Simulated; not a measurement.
# Bands by layer and vacuum level of monolayer SiS2, part 4 of 4

How far below the vacuum do the levels of monolayer SiS2 lie, and where along the normal do they sit?

DFT, PBEsol, plane-wave PAW, default files, scalar-relativistic.

So far, gap on the path (eV): step 3 (layer-resolved bands, DOS and potential) 3.29; step 4 (band structure, field along the normal (V/Å) 0.05) 3.29; step 5 (band structure, field along the normal (V/Å) 0.1) 3.28; step 6 (band structure, field along the normal (V/Å) 0.2) 3.27.

**7. Field of 0.3 V/Å**

A field of 0.3 V/Å is put across the sheet, as a gate would, with the atoms held; the dipole correction keeps the images out.

The input, input.yaml:

```yaml
crystal:
  lattice:
    - [7.94685621, 0.0, 0.0]
    - [0.0, 5.879571175, 0.0]
    - [0.0, 0.0, 18.0191747658]
  atoms:
    - { symbol: S, position: [0.3558961688, 0.6563972557, 0.5831411298] }
    - { symbol: S, position: [0.1441038312, 0.1563972557, 0.5831411298] }
    - { symbol: S, position: [0.8966778349, 0.6912581856, 0.5771449791] }
    - { symbol: S, position: [0.6033221651, 0.1912581856, 0.5771449791] }
    - { symbol: Si, position: [0.1358991125, 0.8164508499, 0.539845102] }
    - { symbol: Si, position: [0.3641008875, 0.3164508499, 0.539845102] }
    - { symbol: Si, position: [0.6358991125, 0.1521512131, 0.460154898] }
    - { symbol: Si, position: [0.8641008875, 0.6521512131, 0.460154898] }
    - { symbol: S, position: [0.3966778349, 0.2773438774, 0.4228550209] }
    - { symbol: S, position: [0.1033221651, 0.7773438774, 0.4228550209] }
    - { symbol: S, position: [0.8558961688, 0.3122048073, 0.4168588702] }
    - { symbol: S, position: [0.6441038312, 0.8122048073, 0.4168588702] }
kpoints:
  mp_grid: { grid: [4, 6, 1] }
  band_path:
    path:
      - [0.5, 0.0, 0.0]
      - [0.0, 0.0, 0.0]
      - [0.0, 0.5, 0.0]
      - [0.5, 0.5, 0.0]
      - [0.5, 0.0, 0.0]
    npoints: 12
scf:
  occupations: { method: fermi_dirac, width: 0.02 }
  n_extra_bands: 17
hamiltonian:
  xc: pbesol
  pseudopotentials: { kind: paw }
output:
  forces: true
  write_potential: true
  volumetric_format: []
  fatbands: true
efield:
  axis: 3
  dipole_correction: true
  amplitude: 0.3
```

Command:

```bash
> dft run input.yaml --threads 4 --pin off --max-ram 11264MiB --backend cpu --events-out ev --progress --plain --runs-dir out
```

Numbers of over 12 decimals in the logs are rounded to 6 here.

The program printed:

```text
[...]
Crystal: 12 atoms, lattice volume = 841.930 Å³
Basis set: ecut = 420 eV, 16481 PW (Γ), exchange–correlation on 108×80×250 points (8 copies of the dense FFT grid, shifted against one another)
Bands: 49, of which v1, the nominal top of the filled ones, is band 32 counted from 1 (31 counted from 0)
Symmetry: 2 space group operations
k-points: 12 of 24 (time reversal used)
[...]
SCF iter   1: F=—  HF=-9574.869808 eV  |F-HF|=—  |Δ(HF+E_count)|=         —  Δρ=2.48e-2  dr2=5.56e0  ethr=3.10e-3  p=0.380 e·Å  D=8.17e-2 V/Å  ΔV_dip=-1.47 eV  dr2_dipole=2.50e-3  V_vac-E_F(+/−)=7.44/4.25 eV  ⟨swp⟩=8.8  Hψ=3391  notcnv=0  defer=30
[...]
SCF iter   9: F=-9573.063365 eV  HF=-9573.063365 eV  |F-HF|=7.33e-9  |Δ(HF+E_count)|=   3.43e-7  Δρ=1.90e-6  dr2=4.83e-8  ethr=1.56e-10  p=0.348 e·Å  D=7.48e-2 V/Å  ΔV_dip=-1.35 eV  dr2_dipole=7.86e-11  V_vac-E_F(+/−)=6.45/3.13 eV  ⟨swp⟩=24.3  Hψ=6303  notcnv=0
SCF 1 converged in 9 iterations: F = -9573.063365 eV  dr2 = 4.83e-8
[...]
SCF converged after 9 iterations
Free energy (F): -9573.063365 eV
[...]
Internal energy: -9573.063365 eV  (E = F + TS)
E sigma→0 (E₀):  -9573.063365 eV
Fermi energy:    -1.707089 eV
Dipole field:    D = 0.074772 V/Å  (p = 0.347900 e·Å, saw-weighted, corrected)
Work function:   not extracted (applied field tilts the vacuum); planar V_es + V_field profile in the machine report
[...]
--- Forces (eV/Å), atoms counted from 1 ---
  atom   1  S     -0.03066208     0.00016642    -0.01769820
  atom   2  S      0.03066208     0.00016642    -0.01769820
  atom   3  S     -0.01357085    -0.00658653    -0.04796763
  atom   4  S      0.01357085    -0.00658653    -0.04796763
  atom   5  Si     0.05870711     0.02367231     0.13923588
  atom   6  Si    -0.05870711     0.02367231     0.13923588
  atom   7  Si    -0.02899321     0.01932040     0.10220434
  atom   8  Si     0.02899321     0.01932040     0.10220434
  atom   9  S      0.02485850    -0.01586306    -0.10818215
  atom  10  S     -0.02485850    -0.01586306    -0.10818215
  atom  11  S     -0.00065168    -0.02072353    -0.06760092
  atom  12  S      0.00065168    -0.02072353    -0.06760092
  max |Σ_I F_I| component: 2.80e-5 eV/Å
--- Band table (eV; the first three rows and the last of 12) ---
  k-point 0: bands = [... 28 lower, -3.7581, -3.6757, -3.6579, -3.5457, 0.0778, 0.4352, 0.6097, 0.7958, ... 13 higher]
  k-point 1: bands = [... 28 lower, -3.9120, -3.8006, -3.6613, -3.6590, 0.1094, 0.4585, 0.4985, 0.8881, ... 13 higher]
  k-point 2: bands = [... 28 lower, -3.7934, -3.7765, -3.6612, -3.6143, 0.0350, 0.1959, 0.3729, 0.8093, ... 13 higher]
  k-point 11: bands = [... 28 lower, -3.7343, -3.7343, -3.3915, -3.3915, 0.5968, 0.5968, 0.7057, 0.7057, ... 13 higher]
```

Elapsed: 74 s, on 4 threads of Arm Neoverse V2, shared host; peak memory 2.1 GiB.

This step gave:

- free energy: -9573.0634 eV
- Fermi energy: -1.707 eV
- gap on the k-mesh: 3.295 eV
- gap on the path: 3.259 eV
- least direct gap on the path: 3.470 eV
- valence top on path: 0.0036 eV
- dipole of the cell along the normal: 0.348 e*A

Electronic bands along the path, in eV, zero at the valence-band maximum; v1 is the highest filled band, c1 the lowest empty one:

| point | v4 | v3 | v2 | v1 | c1 | c2 | c3 | c4 |
| --- | --- | --- | --- | --- | --- | --- | --- | --- |
| X | -0.63 | -0.63 | -0.25 | -0.21 | 3.94 | 3.98 | 4.33 | 4.34 |
| halfway | -0.45 | -0.36 | -0.29 | -0.23 | 3.57 | 4.06 | 4.18 | 4.36 |
| Γ | -0.40 | -0.32 | -0.30 | -0.19 | 3.44 | 3.79 | 3.97 | 4.15 |
| halfway | -0.52 | -0.49 | -0.36 | -0.28 | 3.51 | 3.63 | 3.81 | 4.25 |
| Y | -0.31 | -0.31 | -0.20 | -0.20 | 3.29 | 3.29 | 3.90 | 3.90 |
| halfway | -0.36 | -0.36 | -0.10 | -0.10 | 3.52 | 3.52 | 3.96 | 3.96 |
| S | -0.38 | -0.38 | -0.04 | -0.04 | 3.95 | 3.95 | 4.06 | 4.06 |
| halfway | -0.51 | -0.48 | -0.10 | -0.04 | 3.87 | 3.92 | 4.05 | 4.08 |
| X | -0.63 | -0.63 | -0.25 | -0.21 | 3.94 | 3.98 | 4.33 | 4.34 |

Side by side:

| quantity | this run | base run | difference |
| --- | --- | --- | --- |
| gap on the path (eV) | 3.2594 | 3.293 | -0.0336 |
| gap on the k-mesh (eV) | 3.2951 | 3.3309 | -0.0358 |

One result that differs is the gap on the k-mesh, 3.30 eV against 3.33 eV.

**8. Field of 0.4 V/Å**

A field of 0.4 V/Å is put across the sheet, as a gate would, with the atoms held; the dipole correction keeps the images out.

input.yaml: that of step 7 with these lines changed.

```diff
@@ -42,2 +42,2 @@
   dipole_correction: true
-  amplitude: 0.3
+  amplitude: 0.4
```

The program printed:

```text
[...]
Crystal: 12 atoms, lattice volume = 841.930 Å³
Basis set: ecut = 420 eV, 16481 PW (Γ), exchange–correlation on 108×80×250 points (8 copies of the dense FFT grid, shifted against one another)
Bands: 49, of which v1, the nominal top of the filled ones, is band 32 counted from 1 (31 counted from 0)
Symmetry: 2 space group operations
k-points: 12 of 24 (time reversal used)
[...]
SCF iter   1: F=—  HF=-9574.923513 eV  |F-HF|=—  |Δ(HF+E_count)|=         —  Δρ=2.48e-2  dr2=5.60e0  ethr=3.10e-3  p=0.565 e·Å  D=1.21e-1 V/Å  ΔV_dip=-2.19 eV  dr2_dipole=1.01e-2  V_vac-E_F(+/−)=7.93/3.89 eV  ⟨swp⟩=8.7  Hψ=3381  notcnv=0  defer=29
[...]
SCF iter   9: F=-9573.103956 eV  HF=-9573.103956 eV  |F-HF|=2.41e-8  |Δ(HF+E_count)|=   3.32e-7  Δρ=2.48e-6  dr2=9.29e-8  ethr=1.56e-10  p=0.464 e·Å  D=9.97e-2 V/Å  ΔV_dip=-1.80 eV  dr2_dipole=2.83e-10  V_vac-E_F(+/−)=6.96/2.55 eV  ⟨swp⟩=25.8  Hψ=6525  notcnv=0
SCF 1 converged in 9 iterations: F = -9573.103956 eV  dr2 = 9.29e-8
[...]
SCF converged after 9 iterations
Free energy (F): -9573.103956 eV
[...]
Internal energy: -9573.103956 eV  (E = F + TS)
E sigma→0 (E₀):  -9573.103956 eV
Fermi energy:    -1.705135 eV
Dipole field:    D = 0.099726 V/Å  (p = 0.464005 e·Å, saw-weighted, corrected)
Work function:   not extracted (applied field tilts the vacuum); planar V_es + V_field profile in the machine report
[...]
--- Forces (eV/Å), atoms counted from 1 ---
  atom   1  S     -0.03517596    -0.00301787    -0.02992703
  atom   2  S      0.03517596    -0.00301787    -0.02992703
  atom   3  S     -0.02031968    -0.01038707    -0.07147312
  atom   4  S      0.02031968    -0.01038707    -0.07147312
  atom   5  Si     0.07344600     0.03084038     0.18001423
  atom   6  Si    -0.07344600     0.03084038     0.18001423
  atom   7  Si    -0.04353909     0.02652057     0.14183330
  atom   8  Si     0.04353909     0.02652057     0.14183330
  atom   9  S      0.03099824    -0.01957363    -0.13667732
  atom  10  S     -0.03099824    -0.01957363    -0.13667732
  atom  11  S      0.00482934    -0.02440832    -0.08376200
  atom  12  S     -0.00482934    -0.02440832    -0.08376200
  max |Σ_I F_I| component: 5.19e-5 eV/Å
--- Band table (eV; the first three rows and the last of 12) ---
  k-point 0: bands = [... 28 lower, -3.7762, -3.6875, -3.6429, -3.5384, 0.0735, 0.4302, 0.6035, 0.7830, ... 13 higher]
  k-point 1: bands = [... 28 lower, -3.9120, -3.8141, -3.6601, -3.6481, 0.1048, 0.4538, 0.4927, 0.8813, ... 13 higher]
  k-point 2: bands = [... 28 lower, -3.8020, -3.7852, -3.6543, -3.6065, 0.0305, 0.1911, 0.3685, 0.8052, ... 13 higher]
  k-point 11: bands = [... 28 lower, -3.7401, -3.7401, -3.3889, -3.3889, 0.5861, 0.5861, 0.7023, 0.7023, ... 13 higher]
```

The job ended after 76 s (4 threads; peak memory 2.1 GiB; 5 min of CPU time).

Numbers from this step:

```yaml
free_energy: -9573.1040 eV
fermi_energy: -1.705 eV
gap_on_the_k_mesh: 3.281 eV
gap_on_the_path: 3.246 eV
least_direct_gap_on_the_path: 3.457 eV
valence_top_on_path: 0.0032 eV
dipole_of_the_cell_along_the_normal: 0.464 e*A
```

Electronic bands along the path, in eV, zero at the valence-band maximum; v1 is the highest filled band, c1 the lowest empty one:

| point | v4 | v3 | v2 | v1 | c1 | c2 | c3 | c4 |
| --- | --- | --- | --- | --- | --- | --- | --- | --- |
| X | -0.64 | -0.63 | -0.27 | -0.21 | 3.92 | 3.97 | 4.31 | 4.33 |
| halfway | -0.48 | -0.36 | -0.31 | -0.24 | 3.56 | 4.05 | 4.16 | 4.34 |
| Γ | -0.43 | -0.34 | -0.30 | -0.19 | 3.42 | 3.78 | 3.95 | 4.13 |
| halfway | -0.53 | -0.51 | -0.37 | -0.29 | 3.50 | 3.61 | 3.79 | 4.23 |
| Y | -0.33 | -0.33 | -0.20 | -0.20 | 3.28 | 3.28 | 3.88 | 3.88 |
| halfway | -0.38 | -0.38 | -0.11 | -0.11 | 3.50 | 3.50 | 3.94 | 3.94 |
| S | -0.39 | -0.39 | -0.04 | -0.04 | 3.93 | 3.93 | 4.05 | 4.05 |
| halfway | -0.52 | -0.49 | -0.12 | -0.04 | 3.85 | 3.91 | 4.03 | 4.07 |
| X | -0.64 | -0.63 | -0.27 | -0.21 | 3.92 | 3.97 | 4.31 | 4.33 |

The two runs compared:

| quantity | this run | base run | difference |
| --- | --- | --- | --- |
| gap on the path (eV) | 3.2457 | 3.293 | -0.0473 |
| gap on the k-mesh (eV) | 3.2811 | 3.3309 | -0.0498 |

One result that differs is the gap on the k-mesh, 3.28 eV against 3.33 eV.

**9. What came out**

| Item | Value |
| --- | --- |
| ionisation potential | 6.57 eV |
| electron affinity (Kohn–Sham) | 3.27 eV |

What this shows: The valence top of monolayer SiS2 lies 6.57 eV below the vacuum and the lowest empty level 3.27 eV. At 21.2 eV the valence spectrum has its highest listed peaks within 10.1 eV at 0.5 eV (S 3p), 1.6 eV (S 3p) and 3.6 eV (S 3p). At 1486.7 eV the valence spectrum has its highest listed peaks within 13 eV at 0.5 eV (S 3p), 1.6 eV (S 3p), 3.9 eV (S 3p), 5.5 eV (S 3s) and 11.7 eV (S 3s). The shell named is the one with most of the intensity, cross sections included, not always the one with most states there. In the main run, from 1486.7 eV towards hard X-rays the S 3s share grows by 20 points, as its cross section falls more slowly with photon energy than those of the shells it gains on. With a field of 0.4 V/Å along the normal, the gap on the path moves from 3.29 to 3.25 eV. The structure comes from a computed Materials Project entry, not from a measurement. The in-plane lattice is the parent's, not this functional's own, and band edges are sensitive to such strain. Where the k-mesh misses a band edge that the path finds, ionisation potential and affinity are moved to the path's edges (step: bands). The affinity uses the Kohn–Sham gap, which is too small, so the true affinity is lower and the true ionisation potential usually higher.

[Logs are printed without paths, hosts, clocks, repeated set-up lines and the standing remarks that a program may print on its own settings, such as how far it seeks lower states.]

[Hosts, paths, dates, database ids (printed as entryN), source tags and the programs' standing remarks are cut or masked in the printed files.]

[Maps of the electrostatic potential energy from the program leave out the sawtooth potential of an applied field or a dipole correction, so their vacuum need not be flat; work functions include it.]
